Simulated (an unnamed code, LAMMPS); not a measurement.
**Squeezing and shearing amorphous Si0.9Ge0.1 (94 atoms)**

How stiff is amorphous Si0.9Ge0.1 (94 atoms)?

Method: Kohn-Sham DFT, PBE, PAW (set soft_2), plane waves, in the unnamed code.

## (1) Set-up

The cell holds 94 atoms: 85 Si and 9 Ge. Its edges and angles: a = 12.402 Å, b = 12.402 Å, c = 12.402 Å, α = 90.0°, β = 90.0°, γ = 90.0°. 94 atoms (85 Si, 9 Ge) placed at random at 2.65 g/cm³, melted at 3500 K for 10 ps at fixed volume with the Tersoff potential (Tersoff, Phys. Rev. B 39, 5566 (1989)). Quenched from 3500 K to 700 K at 3 K/ps and fixed volume, held 5 ps.

What the set-up can't give: The quench rate of 3 K/ps far exceeds what a furnace or splat quench reaches, so expect more defects and frozen-in strain than in a real sample. The network of bonds at the start is that of the classical potential that made the cell, and needn't be the one that DFT or experiment would give. Only the Γ point is sampled.

## (2) Single point at the start

The forces at the start show how far the geometry lies from a minimum of this functional.

File input.yaml:

```yaml
crystal:
  lattice:
    - [12.4022, 0.0, 0.0]
    - [0.0, 12.4022, 0.0]
    - [0.0, 0.0, 12.4022]
  atoms:
    - { symbol: Si, position: [0.89934, 0.74794, 0.29456] }
    - { symbol: Si, position: [0.56652, 0.41131, 0.17767] }
    - { symbol: Si, position: [0.90548, 0.22542, 0.34321] }
    - { symbol: Si, position: [0.2296, 0.2262, 0.48699] }
    - { symbol: Si, position: [0.14457, 0.73675, 0.88901] }
    - { symbol: Si, position: [0.90087, 0.59583, 0.42188] }
    - { symbol: Si, position: [0.33636, 0.23434, 0.32827] }
    - { symbol: Si, position: [0.6164, 0.23325, 0.42583] }
    - { symbol: Si, position: [0.32709, 0.04778, 0.35516] }
    - { symbol: Si, position: [0.7325, 0.73201, 0.21252] }
    - { symbol: Si, position: [0.94129, 0.90413, 0.70923] }
    - { symbol: Si, position: [0.13642, 0.50991, 0.99902] }
    - { symbol: Si, position: [0.39236, 0.11522, 0.87864] }
    - { symbol: Si, position: [0.21249, 0.74666, 0.07207] }
    - { symbol: Si, position: [0.64505, 0.99152, 0.02433] }
    - { symbol: Si, position: [0.79527, 0.77187, 0.68634] }
    - { symbol: Si, position: [0.94086, 0.94931, 0.29749] }
    - { symbol: Si, position: [0.37338, 0.94863, 0.19667] }
    - { symbol: Si, position: [0.19419, 0.99777, 0.68676] }
    - { symbol: Si, position: [0.0979, 0.74208, 0.53419] }
    - { symbol: Si, position: [0.60793, 0.93723, 0.43379] }
    - { symbol: Si, position: [0.12674, 0.55848, 0.81244] }
    - { symbol: Si, position: [0.59564, 0.7828, 0.34177] }
    - { symbol: Si, position: [0.93232, 0.67628, 0.60181] }
    - { symbol: Si, position: [0.08478, 0.09092, 0.8242] }
    - { symbol: Si, position: [0.93682, 0.23548, 0.58162] }
    - { symbol: Si, position: [0.07449, 0.02791, 0.15663] }
    - { symbol: Si, position: [0.73284, 0.3513, 0.66738] }
    - { symbol: Si, position: [0.61607, 0.62539, 0.47998] }
    - { symbol: Si, position: [0.8155, 0.46868, 0.789] }
    - { symbol: Si, position: [0.43753, 0.50605, 0.07051] }
    - { symbol: Si, position: [0.69717, 0.80492, 0.04632] }
    - { symbol: Si, position: [0.97518, 0.01975, 0.9834] }
    - { symbol: Si, position: [0.55219, 0.01594, 0.86641] }
    - { symbol: Si, position: [0.76276, 0.63727, 0.82324] }
    - { symbol: Si, position: [0.98969, 0.60501, 0.07876] }
    - { symbol: Si, position: [0.31827, 0.53171, 0.42481] }
    - { symbol: Si, position: [0.22136, 0.92549, 0.09362] }
    - { symbol: Si, position: [0.0576, 0.15155, 0.45493] }
    - { symbol: Si, position: [0.28049, 0.24759, 0.15777] }
    - { symbol: Si, position: [0.52764, 0.744, 0.96032] }
    - { symbol: Si, position: [0.32003, 0.13491, 0.61871] }
    - { symbol: Si, position: [0.53266, 0.0538, 0.16161] }
    - { symbol: Si, position: [0.85863, 0.38125, 0.95158] }
    - { symbol: Si, position: [0.09061, 0.71309, 0.21552] }
    - { symbol: Si, position: [0.76164, 0.19463, 0.76954] }
    - { symbol: Si, position: [0.18909, 0.42834, 0.51812] }
    - { symbol: Si, position: [0.81401, 0.0911, 0.2501] }
    - { symbol: Si, position: [0.49756, 0.34439, 0.33007] }
    - { symbol: Si, position: [0.97575, 0.52345, 0.70961] }
    - { symbol: Si, position: [0.13167, 0.27221, 0.80386] }
    - { symbol: Si, position: [0.5391, 0.35725, 0.62543] }
    - { symbol: Si, position: [0.43271, 0.77693, 0.24575] }
    - { symbol: Si, position: [0.34766, 0.71454, 0.4058] }
    - { symbol: Si, position: [0.58024, 0.61855, 0.84315] }
    - { symbol: Si, position: [0.25746, 0.44154, 0.13569] }
    - { symbol: Si, position: [0.41262, 0.80314, 0.56158] }
    - { symbol: Si, position: [0.07545, 0.92834, 0.55512] }
    - { symbol: Si, position: [0.27653, 0.84354, 0.78934] }
    - { symbol: Si, position: [0.78634, 0.31456, 0.48053] }
    - { symbol: Si, position: [0.59211, 0.72431, 0.65478] }
    - { symbol: Si, position: [0.98739, 0.36344, 0.24306] }
    - { symbol: Si, position: [0.63929, 0.07403, 0.69978] }
    - { symbol: Si, position: [0.32222, 0.25012, 0.76746] }
    - { symbol: Si, position: [0.86982, 0.46571, 0.13311] }
    - { symbol: Si, position: [0.92925, 0.10105, 0.72524] }
    - { symbol: Si, position: [0.57098, 0.30643, 0.0013] }
    - { symbol: Si, position: [0.16141, 0.80445, 0.36811] }
    - { symbol: Si, position: [0.49665, 0.4801, 0.46931] }
    - { symbol: Si, position: [0.0864, 0.22554, 0.12461] }
    - { symbol: Si, position: [0.70573, 0.52727, 0.22408] }
    - { symbol: Si, position: [0.80285, 0.09554, 0.05815] }
    - { symbol: Si, position: [0.24342, 0.99154, 0.92326] }
    - { symbol: Si, position: [0.13645, 0.99404, 0.36064] }
    - { symbol: Si, position: [0.50519, 0.16497, 0.58889] }
    - { symbol: Si, position: [0.40259, 0.68652, 0.08354] }
    - { symbol: Si, position: [0.41098, 0.41517, 0.74658] }
    - { symbol: Si, position: [0.97245, 0.84738, 0.90346] }
    [... 10 atom lines left out ...]
    - { symbol: Ge, position: [0.2636, 0.71349, 0.64648] }
    - { symbol: Ge, position: [0.73992, 0.23533, 0.95834] }
    - { symbol: Ge, position: [0.73862, 0.95799, 0.58163] }
    - { symbol: Ge, position: [0.05025, 0.33444, 0.96228] }
    - { symbol: Ge, position: [0.05824, 0.36318, 0.64974] }
    - { symbol: Ge, position: [0.0483, 0.48389, 0.38055] }
kpoints:
  mp_grid: { grid: [1, 1, 1] }
hamiltonian:
  xc: pbe
scf:
  occupations: { method: fermi_dirac, width: 0.025 }
output:
  forces: true
```

Run with:

```sh
dft run input.yaml --threads 4 --pin off --max-ram 12288MiB --backend cpu --events-out ev --progress --plain --runs-dir out
```

Numbers of over 12 decimals in the logs are rounded to 6 here.

Log:

```text
Engine: dft, x86_64-unknown-linux-gnu
Pseudopotentials: kind: paw
Pseudopotential: Si, paw, valence charge 4, recommended cutoff 420 eV (normal), Si.paw
Pseudopotential: Ge, paw, valence charge 14, recommended cutoff 420 eV (normal), Ge.paw
[... 5 lines on functional and potentials left out ...]
Crystal: 94 atoms, lattice volume = 1907.639 Å³
Basis set: ecut = 420 eV, 37385 PW (Γ), exchange–correlation on 180×180×180 points (8 copies of the dense FFT grid, shifted against one another)
Bands: 327, of which v1, the nominal top of the filled ones, is band 233 counted from 1 (232 counted from 0)
Symmetry: 1 space group operations
Space group: P1 (ITA 1), of the structure as read, at distance tolerance 1.2e-4 Å
k-points: 1
[... 5 lines on functional and potentials left out ...]
Initial density: superposition of atomic densities (neutral atoms: chi_scale 0, normalization atom), corrected by the library's trained network
Initial wavefunctions: pseudopotential atomic-orbital guess
Functional: x = pbe(κ = 0.804, μ = 0.219515), c = pbe(β = 0.066725)
SCF iter   1: F=—  HF=-92670.027113 eV  |F-HF|=—  |Δ(HF+E_count)|=         —  Δρ=3.85e-3  dr2=8.91e-1  ethr=1.77e-3  ⟨swp⟩=6.0  Hψ=1436  notcnv=0  defer=40
preconditioner: auto → Kerker (q_TF=auto, 2.157 Å⁻¹)  [metal: Δε(μ)=0.038 eV  Ē_g=7.571 eV  σ=0.025 eV  W_gap=0.36  n_scr=340 (ndim 8)  ℏωp=16.5 eV  f_vac=0.002  D(μ)=41.47/eV (n_scr^D=250)]
SCF iter   2: F=—  HF=-92669.929297 eV  |F-HF|=—  |Δ(HF+E_count)|=   9.78e-2  Δρ=2.21e-3  dr2=2.77e-1  ethr=1.91e-4  ⟨swp⟩=2.0  Hψ=380  notcnv=0  defer=72
SCF iter   3: F=—  HF=-92669.890678 eV  |F-HF|=—  |Δ(HF+E_count)|=   3.86e-2  Δρ=5.03e-4  dr2=1.26e-2  ethr=5.94e-5  ⟨swp⟩=3.0  Hψ=361  notcnv=0  defer=76
SCF iter   4: F=—  HF=-92669.890721 eV  |F-HF|=—  |Δ(HF+E_count)|=   4.37e-5  Δρ=2.62e-4  dr2=3.19e-3  ethr=2.71e-6  ⟨swp⟩=2.0  Hψ=480  notcnv=0  defer=76
SCF iter   5: F=—  HF=-92669.890627 eV  |F-HF|=—  |Δ(HF+E_count)|=   9.41e-5  Δρ=1.21e-4  dr2=1.01e-3  ethr=6.85e-7  ⟨swp⟩=2.0  Hψ=480  notcnv=0  defer=76
SCF iter   6: F=—  HF=-92669.890887 eV  |F-HF|=—  |Δ(HF+E_count)|=   2.60e-4  Δρ=4.91e-5  dr2=2.10e-4  ethr=2.17e-7  ⟨swp⟩=2.0  Hψ=468  notcnv=0  defer=76
SCF iter   7: F=—  HF=-92669.890926 eV  |F-HF|=—  |Δ(HF+E_count)|=   3.89e-5  Δρ=2.21e-5  dr2=4.83e-5  ethr=4.51e-8  ⟨swp⟩=2.0  Hψ=453  notcnv=0  defer=76
SCF iter   8: F=—  HF=-92669.891844 eV  |F-HF|=—  |Δ(HF+E_count)|=   9.18e-4  Δρ=9.44e-6  dr2=7.53e-6  ethr=1.04e-8  ⟨swp⟩=2.0  Hψ=529  notcnv=0  defer=76
SCF iter   9: F=—  HF=-92669.891846 eV  |F-HF|=—  |Δ(HF+E_count)|=   2.12e-6  Δρ=5.58e-6  dr2=1.37e-6  ethr=1.62e-9  ⟨swp⟩=2.0  Hψ=485  notcnv=0  defer=76
SCF iter  10: F=—  HF=-92669.891846 eV  |F-HF|=—  |Δ(HF+E_count)|=   1.76e-7  Δρ=2.58e-6  dr2=3.70e-7  ethr=2.95e-10  ⟨swp⟩=2.0  Hψ=485  notcnv=0  defer=76
SCF iter  11: F=-92669.891846 eV  HF=-92669.891846 eV  |F-HF|=1.57e-8  |Δ(HF+E_count)|=   1.89e-8  Δρ=9.71e-7  dr2=7.08e-8  ethr=2.15e-11  ⟨swp⟩=4.0  Hψ=913  notcnv=0
SCF 1 converged in 11 iterations: F = -92669.891846 eV  dr2 = 7.08e-8
  greatest PAW one-centre occupation: 0.998 electrons in one spin orbital (limit 2), on the Ge atom at site 85 (counted from 0), in its partial waves of l = 2
SCF converged after 11 iterations
Free energy (F): -92669.891846 eV
Harris-Foulkes:  -92669.891846 eV  (|F-HF|=1.57e-8)
Internal energy: -92669.794270 eV  (E = F + TS)
E sigma→0 (E₀):  -92669.843058 eV
Entropy (-TS):   -0.097576 eV (-1.038 meV/atom)
Fermi energy:    6.603146 eV
--- Per-component energies (eV) ---
  E_band       = -1073.934419
  E_kinetic    = 4395.066706
  E_local      = -31920.154732  (includes V_loc(G=0)·N_el)
  E_nonlocal   = 5959.709834
  E_hartree    = 14016.693514
  E_xc         = -5359.633765
  E_vxc        = -4538.539638  (∫ρ·V_xc dr)
  E_paw        = -61744.726506  (= ΣΔE_a)
  E_vpaw       = -3003.408808  (= ΣTr[D̂ρ^β])
  E_aug_tail   = 0.003218  (compensation charges beyond the density's cutoff)
  E_ewald      = -18016.752539
  E_smearing   = -0.097576  (= −TS)
  E_closure    = -0.000000  (closes the sum)
  Σ components = -92669.891846   (vs F -92669.891846, Δ=0.00e0)
--- Forces (eV/Å), atoms counted from 1 ---
  atom   1  Si     0.96081161     0.51623115    -0.25204228
  atom   2  Si     0.04172080     0.34852524    -2.27995778
  atom   3  Si     0.86899669     0.76622334     0.37915061
  atom   4  Si    -0.24801689     1.91239987    -0.96106118
  atom   5  Si    -0.45071530     0.87871000     0.29586833
  atom   6  Si     0.00926419     1.15720847     0.67386675
  atom   7  Si     0.60511174     0.06667506     1.20144178
  atom   8  Si    -0.32043633    -0.63517492     0.57324010
  atom   9  Si    -0.82658431    -0.09474998    -1.71932500
  atom  10  Si    -1.14772494    -0.81787919     0.96227402
  atom  11  Si    -0.15637706    -0.04794725     0.90913915
  atom  12  Si    -0.17737771    -0.66098776     0.03440652
  atom  13  Si    -0.57311350    -0.51500108     0.53977704
  atom  14  Si     0.00548051    -1.24344106    -0.73719324
[...]
atom  93  Ge    -0.19676228     0.21398102     0.17391466
  atom  94  Ge     0.64926060    -0.47804219     0.39904538
  max |Σ_I F_I| component: 5.34e-6 eV/Å
```

Elapsed: 16 s, on 4 threads of Intel Xeon at 2.80GHz (Skylake/Cascade Lake), shared host; peak memory 2.2 GiB.

Reading the cycles: dr2 is the Hartree energy of the density residual (eV), the measure of convergence; HF is the Harris–Foulkes estimate of the energy, which meets the free energy F at convergence.

The r.m.s. force at the start is 0.71 eV/Å.

## (3) Cell and atoms relaxed

The cell is relaxed with the atoms, since the starting lattice needn't suit this functional.

File input.yaml:

```yaml
crystal:
  lattice:
    - [12.4022, 0.0, 0.0]
    - [0.0, 12.4022, 0.0]
    - [0.0, 0.0, 12.4022]
  atoms:
    [... the 94 atom lines of step 2 ...]
kpoints:
  mp_grid: { grid: [1, 1, 1] }
hamiltonian:
  xc: pbe
scf:
  occupations: { method: fermi_dirac, width: 0.025 }
output:
  forces: true
relax:
  f_tol: 0.05
  max_steps: 150
  cell: {}
```

Log:

```text
[...]
Crystal: 94 atoms, lattice volume = 1907.639 Å³
Basis set: ecut = 420 eV, 37385 PW (Γ), exchange–correlation on 180×180×180 points (8 copies of the dense FFT grid, shifted against one another)
Bands: 327, of which v1, the nominal top of the filled ones, is band 233 counted from 1 (232 counted from 0)
Symmetry: 1 space group operations
[...]
k-points: 1
[...]
SCF iter   1: F=—  HF=-92670.027113 eV  |F-HF|=—  |Δ(HF+E_count)|=         —  Δρ=3.85e-3  dr2=8.91e-1  ethr=1.77e-3  ⟨swp⟩=6.0  Hψ=1436  notcnv=0  defer=40
[...]
SCF iter  10: F=—  HF=-92669.891846 eV  |F-HF|=—  |Δ(HF+E_count)|=   1.76e-7  Δρ=2.58e-6  dr2=3.71e-7  ethr=2.95e-10  ⟨swp⟩=2.0  Hψ=485  notcnv=0  defer=76
SCF iter  11: F=-92669.891846 eV  HF=-92669.891846 eV  |F-HF|=1.55e-8  |Δ(HF+E_count)|=   1.90e-8  Δρ=9.72e-7  dr2=7.07e-8  ethr=2.15e-11  ⟨swp⟩=4.0  Hψ=913  notcnv=0
SCF 1 converged in 11 iterations: F = -92669.891846 eV  dr2 = 7.07e-8
[...]
relax step   1: F+E_penalty+E_count = -92669.89184575 eV  Δ(F+E_penalty+E_count) = +0.000e0 eV  max|allowed force component| = 2.280e0 eV/Å  Δτ_max = 0.0000 Å  P = +0.609 GPa  Ω = 1907.639 Å³  (11 SCF iters, dr2 threshold 1.00e-7 eV, accepted)
[... from here on, the SCF cycles and remarks between the steps are left out ...]
relax step   2: F+E_penalty+E_count = -92676.32237935 eV  Δ(F+E_penalty+E_count) = -6.431e0 eV  max|allowed force component| = 8.596e-1 eV/Å  Δτ_max = 0.1949 Å  P = +0.216 GPa  Ω = 1907.674 Å³  energy of the carried Pulay correction = -4.579e-6 eV  (8 SCF iters, dr2 threshold 9.40e-6 eV, accepted)
relax step   3: F+E_penalty+E_count = -92678.32602407 eV  Δ(F+E_penalty+E_count) = -2.004e0 eV  max|allowed force component| = 5.131e-1 eV/Å  Δτ_max = 0.1965 Å  P = +0.161 GPa  Ω = 1911.161 Å³  energy of the carried Pulay correction = -4.563e-4 eV  (8 SCF iters, dr2 threshold 9.40e-6 eV, accepted)
relax step   4: F+E_penalty+E_count = -92678.88370626 eV  Δ(F+E_penalty+E_count) = -5.577e-1 eV  max|allowed force component| = 3.211e-1 eV/Å  Δτ_max = 0.2000 Å  P = -0.078 GPa  Ω = 1916.817 Å³  energy of the carried Pulay correction = -1.187e-3 eV  (6 SCF iters, dr2 threshold 9.40e-6 eV, accepted)
relax step   5: F+E_penalty+E_count = -92679.08792894 eV  Δ(F+E_penalty+E_count) = -2.042e-1 eV  max|allowed force component| = 1.973e-1 eV/Å  Δτ_max = 0.2000 Å  P = -0.011 GPa  Ω = 1913.453 Å³  energy of the carried Pulay correction = -7.527e-4 eV  (6 SCF iters, dr2 threshold 6.44e-6 eV, accepted)
relax step   6: F+E_penalty+E_count = -92679.14101431 eV  Δ(F+E_penalty+E_count) = -5.309e-2 eV  max|allowed force component| = 1.057e-1 eV/Å  Δτ_max = 0.0582 Å  P = +0.014 GPa  Ω = 1912.481 Å³  energy of the carried Pulay correction = -6.271e-4 eV  (6 SCF iters, dr2 threshold 2.43e-6 eV, accepted)
relax step   7: F+E_penalty+E_count = -92679.16181635 eV  Δ(F+E_penalty+E_count) = -2.080e-2 eV  max|allowed force component| = 1.487e-1 eV/Å  Δτ_max = 0.2000 Å  P = +0.020 GPa  Ω = 1915.911 Å³  energy of the carried Pulay correction = -1.070e-3 eV  (7 SCF iters, dr2 threshold 6.98e-7 eV, accepted)
relax step   8: F+E_penalty+E_count = -92679.21774517 eV  Δ(F+E_penalty+E_count) = -5.593e-2 eV  max|allowed force component| = 1.143e-1 eV/Å  Δτ_max = 0.0396 Å  P = -0.006 GPa  Ω = 1917.260 Å³  energy of the carried Pulay correction = -1.244e-3 eV  (6 SCF iters, dr2 threshold 1.38e-6 eV, accepted)
relax step   9: F+E_penalty+E_count = -92679.22459731 eV  Δ(F+E_penalty+E_count) = -6.852e-3 eV  max|allowed force component| = 5.029e-1 eV/Å  Δτ_max = 0.1913 Å  P = -0.004 GPa  Ω = 1920.046 Å³  energy of the carried Pulay correction = -1.604e-3 eV  (8 SCF iters, dr2 threshold 8.17e-7 eV, accepted)
relax step  10: F+E_penalty+E_count = -92679.26180114 eV  Δ(F+E_penalty+E_count) = -3.720e-2 eV  max|allowed force component| = 2.483e-1 eV/Å  Δτ_max = 0.1228 Å  P = +0.020 GPa  Ω = 1918.557 Å³  energy of the carried Pulay correction = -1.412e-3 eV  (6 SCF iters, dr2 threshold 9.40e-6 eV, accepted)
relax step  11: F+E_penalty+E_count = -92679.18059964 eV  Δ(F+E_penalty+E_count) = +8.120e-2 eV  max|allowed force component| = 5.182e-1 eV/Å  Δτ_max = 0.1778 Å  P = -0.005 GPa  Ω = 1921.049 Å³  energy of the carried Pulay correction = -1.733e-3 eV  (8 SCF iters, dr2 threshold 3.85e-6 eV, rejected (line search))
relax step  12: F+E_penalty+E_count = -92679.29580670 eV  Δ(F+E_penalty+E_count) = -3.401e-2 eV  max|allowed force component| = 4.589e-2 eV/Å  Δτ_max = 0.0707 Å  P = -0.004 GPa  Ω = 1920.220 Å³  energy of the carried Pulay correction = -1.626e-3 eV  (12 SCF iters, accepted)
relax step  13: F+E_penalty+E_count = -92679.30356434 eV  Δ(F+E_penalty+E_count) = -7.758e-3 eV  max|allowed force component| = 9.185e-2 eV/Å  Δτ_max = 0.0511 Å  P = -0.009 GPa  Ω = 1921.319 Å³  energy of the carried Pulay correction = -1.768e-3 eV  (11 SCF iters, accepted)
relax step  14: F+E_penalty+E_count = -92679.31080232 eV  Δ(F+E_penalty+E_count) = -7.238e-3 eV  max|allowed force component| = 1.073e-1 eV/Å  Δτ_max = 0.0303 Å  P = -0.005 GPa  Ω = 1921.719 Å³  energy of the carried Pulay correction = -1.819e-3 eV  (6 SCF iters, dr2 threshold 5.27e-7 eV, accepted)
relax step  15: F+E_penalty+E_count = -92679.32166780 eV  Δ(F+E_penalty+E_count) = -1.087e-2 eV  max|allowed force component| = 1.145e-1 eV/Å  Δτ_max = 0.0725 Å  P = -0.003 GPa  Ω = 1922.510 Å³  energy of the carried Pulay correction = -1.921e-3 eV  (6 SCF iters, dr2 threshold 7.20e-7 eV, accepted)
relax step  16: F+E_penalty+E_count = -92679.33214714 eV  Δ(F+E_penalty+E_count) = -1.048e-2 eV  max|allowed force component| = 9.061e-2 eV/Å  Δτ_max = 0.0429 Å  P = +0.006 GPa  Ω = 1921.983 Å³  energy of the carried Pulay correction = -1.853e-3 eV  (6 SCF iters, dr2 threshold 8.19e-7 eV, accepted)
relax step  17: F+E_penalty+E_count = -92679.34770147 eV  Δ(F+E_penalty+E_count) = -1.555e-2 eV  max|allowed force component| = 8.398e-2 eV/Å  Δτ_max = 0.1153 Å  P = +0.005 GPa  Ω = 1921.627 Å³  energy of the carried Pulay correction = -1.807e-3 eV  (6 SCF iters, dr2 threshold 5.13e-7 eV, accepted)
relax step  18: F+E_penalty+E_count = -92679.35459337 eV  Δ(F+E_penalty+E_count) = -6.892e-3 eV  max|allowed force component| = 7.820e-2 eV/Å  Δτ_max = 0.0794 Å  P = +0.012 GPa  Ω = 1920.107 Å³  energy of the carried Pulay correction = -1.612e-3 eV  (7 SCF iters, dr2 threshold 4.41e-7 eV, accepted)
relax step  19: F+E_penalty+E_count = -92679.36126083 eV  Δ(F+E_penalty+E_count) = -6.667e-3 eV  max|allowed force component| = 5.537e-2 eV/Å  Δτ_max = 0.0231 Å  P = -0.000 GPa  Ω = 1920.491 Å³  energy of the carried Pulay correction = -1.661e-3 eV  (6 SCF iters, dr2 threshold 3.82e-7 eV, accepted)
relax step  20: F+E_penalty+E_count = -92679.36340950 eV  Δ(F+E_penalty+E_count) = -2.149e-3 eV  max|allowed force component| = 2.307e-2 eV/Å  Δτ_max = 0.0299 Å  P = -0.002 GPa  Ω = 1920.641 Å³  energy of the carried Pulay correction = -1.680e-3 eV  (6 SCF iters, dr2 threshold 1.92e-7 eV, accepted)
relax step  21: F+E_penalty+E_count = -92679.37152370 eV  Δ(F+E_penalty+E_count) = -8.114e-3 eV  max|allowed force component| = 2.303e-2 eV/Å  Δτ_max = 0.0000 Å  P = +0.005 GPa  Ω = 1920.641 Å³  stress off target by 2.21e-2 GPa  SCF on the basis re-selected at this cell (its energy is not comparable with the rows above)  (7 SCF iters)
basis re-selected at this cell: Δ(F+E_penalty+E_count) = -8.114e-3 eV, ΔP = +0.007 GPa vs the last step (what re-selecting the basis moved, of the pressure what is left beyond the Pulay correction that the steps carried, after the strain that the cell walked since its last selection, [...]
SCF converged after 7 iterations
Free energy (F): -92679.371524 eV
[...]
Internal energy: -92679.348820 eV  (E = F + TS)
E sigma→0 (E₀):  -92679.360172 eV
Entropy (-TS):   -0.022704 eV (-0.242 meV/atom)
Fermi energy:    6.464302 eV
[...]
Σ components = -92679.371524   (vs F -92679.371524, Δ=0.00e0)
--- Forces (eV/Å), atoms counted from 1 ---
  atom   1  Si    -0.02176648    -0.00953848    -0.02303005
  atom   2  Si     0.00290455    -0.00040225    -0.00162238
  atom   3  Si    -0.00350096    -0.01294594     0.00989597
  atom   4  Si     0.00278179    -0.00437635    -0.00169673
[...]
atom  94  Ge     0.00768106    -0.00030318    -0.00129998
  max |Σ_I F_I| component: 4.68e-6 eV/Å
--- Stress (GPa, compression-positive) ---
       -0.003534       0.016073      -0.002390
        0.016073      -0.000067      -0.003647
       -0.002390      -0.003647       0.019645
  P = ⅓ Tr σ = 0.0053 GPa (0.053 kbar)
--- Relaxed structure (20 steps of the walk, 19 accepted, 1 SCFs on fresh bases) ---
  F+E_penalty+E_count = -92679.37152370 eV   max|allowed force component| = 2.303e-2 eV/Å   (the final SCF, on the basis selected at the relaxed cell)
  cell:  # Å, volume = 1920.6410 Å³
    - [12.411061, 0.453109, -0.192967]
    - [0.453109, 12.442572, 0.096359]
    - [-0.192967, 0.096359, 12.457747]
  atoms:
    - { symbol: Si, position: [0.895894, 0.735906, 0.276897] }
    - { symbol: Si, position: [0.563852, 0.423476, 0.176621] }
    - { symbol: Si, position: [0.910521, 0.218890, 0.336453] }
    - { symbol: Si, position: [0.232492, 0.252534, 0.473537] }
[...]
- { symbol: Ge, position: [0.060780, 0.462827, 0.367884] }
```

Run time: 4.6 min. Hardware: 4 threads; peak memory 2.2 GiB.

The relaxation converged after 20 steps, with a largest force component of 0.023 eV/Å.

[end of part 1 of 4]

[Logs are printed without paths, hosts, clocks, repeated set-up lines and the standing remarks that a program may print on its own settings, such as how far it seeks lower states.]

[Hosts, paths, dates, database ids (printed as entryN), source tags and the programs' standing remarks are cut or masked in the printed files.]
